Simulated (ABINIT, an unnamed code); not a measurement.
# PtS2 (P-3m1): one start, several treatments of the self-energy, part 2 of 2

Wanted: the gap of PtS2 (P-3m1) under several approximations.

ABINIT 10.8.3; LDA and many-body steps on it, plane waves. Known limits of the many-body steps: not at the basis limit; no spin polarisation; d states lean on the start; no spin-orbit coupling; coarse k mesh.

So far. Step 5 (G0W0, von der Linden-Horsch plasmon pole): Against G0W0 in ABINIT (3×3×2 mesh, 89 bands, screening to 141.5 eV, Godby-Needs plasmon pole), the gap moves by +0.240 eV. Step 6 (G0W0, Hybertsen-Louie plasmon pole): Against G0W0 in ABINIT (3×3×2 mesh, 89 bands, screening to 141.5 eV, Godby-Needs plasmon pole), the gap moves by +0.164 eV.

**7. One-shot COHSEX**

This step: one-shot COHSEX on LDA, plane waves, norm-conserving pseudopotentials.

The input, run.abi:

```
acell 3*1.0 Angstrom
rprim 
  3.548742189349 0.000000000014 0.000000000000
  -1.774371094686 3.073300887451 0.000000000000
  0.000000000000 0.000000000000 5.597066540000
ntypat 2
znucl 78 16
natom 3
typat 1 2 2
xred 
  0.000000000000 0.000000000000 0.000000000000
  0.666666666667 0.333333333333 0.779664060000
  0.333333333333 0.666666666667 0.220335940000
pp_dirpath "pseudos"
pseudos "Pt.upf, S.upf"
ecut 34
ngkpt 3 3 2
nshiftk 1
shiftk 0 0 0
kptopt 1
chksymbreak 0
istwfk *1
occopt 1
irdwfk 1
optdriver 4
nband 89
gwcalctyp 7
ecutsigx 34
symsigma 1
nkptgw 2
kptgw 
  0.0000000000 0.0000000000 0.0000000000
  0.3333333333 0.3333333333 0.0000000000
bdgw 
  13 17
  14 17
ecuteps 5.2
irdscr 1
indata_prefix "in"
outdata_prefix "out"
tmpdata_prefix "tmp"
```

Launch:

```bash
$ OMP_NUM_THREADS=1 mpirun -n 4 abinit run.abi > log
```

Output:

```text
.Version 10.8.3 of ABINIT. v10.8.2 released Aug 2026.

 Symmetries : space group P-3 m 1 (#164); Bravais hP (primitive hexag.)
[... echo of the input left out ...]
== DATASET  1 ==================================================================
-   mpi_nproc: 4, omp_nthreads: 1 (-1 if OMP is not activated)

--- !DatasetInfo
iteration_state: {dtset: 1, }
dimensions: {natom: 3, nkpt: 6, mband: 89, nsppol: 1, nspinor: 1, nspden: 1, mpw: 3915, }
cutoff_energies: {ecut:  34.0, pawecutdg:  -1.0, }
[...]
Band     E0 <VxcDFT>   SigX SigC(E0)      Z dSigC/dE  Sig(E)    E-E0       E
[...]
16   7.063 -16.366 -12.505  -4.904   1.000   0.000 -17.409  -1.043   6.020
       17   7.063 -16.366 -12.505  -4.904   1.000   0.000 -17.409  -1.043   6.020

== END DATASET(S) ==============================================================
================================================================================

 -outvars: echo values of variables after computation  --------
           etotal      0.0000000000E+00
            nband          89
             nkpt           6
          spgroup         164
 [... the other variables as echoed above ...]

 Calculation completed.
```

Numbers from this step:

* quasiparticle gap on the points computed: 3.047 eV
* starting gap on the mesh: 1.450 eV
* k of the valence top: 0, 0, 0
* k of the conduction bottom: 0.3333, 0.3333, 0
* least direct quasiparticle gap on the computed points: 3.560 eV

Against G0W0 in ABINIT (3×3×2 mesh, 89 bands, screening to 141.5 eV, Godby-Needs plasmon pole), the gap moves by +0.489 eV.

**8. One-shot Hartree-Fock**

This step: one-shot Hartree-Fock on LDA, plane waves, norm-conserving pseudopotentials.

run.abi, as its differences from that of step 7:

```diff
@@ -25,4 +25,4 @@
 optdriver 4
-nband 89
-gwcalctyp 7
+nband 19
+gwcalctyp 5
 ecutsigx 34
@@ -36,4 +36,4 @@
   14 17
-ecuteps 5.2
-irdscr 1
+ixc_sigma 40
+fftgw 31
 indata_prefix "in"
```

Output:

```text
.Version 10.8.3 of ABINIT. v10.8.2 released Aug 2026.

 Symmetries : space group P-3 m 1 (#164); Bravais hP (primitive hexag.)
[... echo of the input left out ...]
== DATASET  1 ==================================================================
-   mpi_nproc: 4, omp_nthreads: 1 (-1 if OMP is not activated)

--- !DatasetInfo
iteration_state: {dtset: 1, }
dimensions: {natom: 3, nkpt: 6, mband: 19, nsppol: 1, nspinor: 1, nspden: 1, mpw: 3915, }
cutoff_energies: {ecut:  34.0, pawecutdg:  -1.0, }
[...]
Band     E0 <VxcDFT>   SigX SigC(E0)      Z dSigC/dE  Sig(E)    E-E0       E
[...]
16   7.063 -16.366 -12.505   0.000   1.000   0.000 -12.505   3.861  10.924
       17   7.063 -16.366 -12.505   0.000   1.000   0.000 -12.505   3.861  10.924

== END DATASET(S) ==============================================================
================================================================================

 -outvars: echo values of variables after computation  --------
           etotal      0.0000000000E+00
            nband          19
             nkpt           6
          spgroup         164
 [... the other variables as echoed above ...]

 Calculation completed.
```

Numbers from this step:

* quasiparticle gap on the points computed: 6.909 eV
* starting gap on the mesh: 1.450 eV
* k of the valence top: 0, 0, 0
* k of the conduction bottom: 0.3333, 0.3333, 0
* least direct quasiparticle gap on the computed points: 8.157 eV

Against G0W0 in ABINIT (3×3×2 mesh, 89 bands, screening to 141.5 eV, Godby-Needs plasmon pole), the gap moves by +4.351 eV.

**9. The runs together**

| run | mesh | bands | screening cutoff (eV) | DFT gap (eV) | gap on the mesh (eV) | direct (eV) | ε∞ used |
| --- | --- | --- | --- | --- | --- | --- | --- |
| G0W0, Godby-Needs plasmon pole | 3×3×2 | 89 | 141.5 | 1.450 | 2.558 | 3.109 | 9.36 |
| G0W0, von der Linden-Horsch plasmon pole | 3×3×2 | 89 | 141.5 | 1.450 | 2.798 | 3.198 | 9.36 |
| G0W0, Hybertsen-Louie plasmon pole | 3×3×2 | 89 | 141.5 | 1.450 | 2.722 | 3.224 | 9.36 |
| one-shot COHSEX | 3×3×2 | 89 | 141.5 | 1.450 | 3.047 | 3.560 | 9.36 |
| one-shot Hartree-Fock | 3×3×2 | - | - | 1.450 | 6.909 | 8.157 | - |

**10. Outcome**

| Property | Result |
| --- | --- |
| G0W0, Godby-Needs plasmon pole | 2.558 eV |
| G0W0, von der Linden-Horsch plasmon pole | 2.798 eV |
| G0W0, Hybertsen-Louie plasmon pole | 2.722 eV |
| one-shot COHSEX | 3.047 eV |
| one-shot Hartree-Fock | 6.909 eV |
| known limits | not at the basis limit; no spin polarisation; d states lean on the start; no spin-orbit coupling; coarse k mesh |

In words: G0W0, von der Linden-Horsch plasmon pole: +0.240 eV against G0W0, Godby-Needs plasmon pole. G0W0, Hybertsen-Louie plasmon pole: +0.164 eV against G0W0, Godby-Needs plasmon pole. One-shot COHSEX: +0.489 eV against G0W0, Godby-Needs plasmon pole. One-shot Hartree-Fock: +4.351 eV against G0W0, Godby-Needs plasmon pole. Bare exchange alone opens the gap to 6.91 eV; against G0W0, correlation takes back 4.35 eV. Static COHSEX lies above G0W0: it lacks the factor Z and overstates the Coulomb hole of the filled states. Bands and cutoff are finite, so the gap is not at the basis limit. The miss can reach some tenths of an eV and take either sign; the mesh is an error of its own. In the G0W0 runs levels were corrected at 2 k points alone, so a gap called «on the mesh» is the least over those, and an edge elsewhere would be missed. A denser mesh or path gives a starting gap of 1.17 eV: the GW mesh misses a band edge, so its gaps are not the fundamental one. The 3×3×2 mesh is coarse for this cell, which bears on the long-range parts of exchange and screening. The runs have no spin polarisation. For a closed low-spin shell that is the natural state; where a d or f shell is open it is a constraint, and the gap is then not the crystal's own. With d states at the gap, one-shot GW leans hard on its start. The many-body steps are scalar-relativistic: spin-orbit coupling is not in them.

[Paths, hosts, dates, memory and timing lines, banners, echoed tables and standing remarks are left out of the program output.]

[Logs are printed without paths, hosts, clocks, repeated set-up lines and the standing remarks that a program may print on its own settings, such as how far it seeks lower states.]

[Runs of the session that timed out or met a known fault of the program may be left out.]

[Hosts, paths, dates, database ids (printed as entryN), source tags and the programs' standing remarks are cut or masked in the printed files.]

[G0W0 gaps are taken among the corrected bands and points alone; a level outside them can change the order at an edge.]

[Where the unnamed code stands beside ABINIT at settings called matched, ABINIT's density can come from a denser mesh and the files from another edition; pairs whose starting gaps differed by over 0.03 eV were left out, so agreement reads better than it is.]
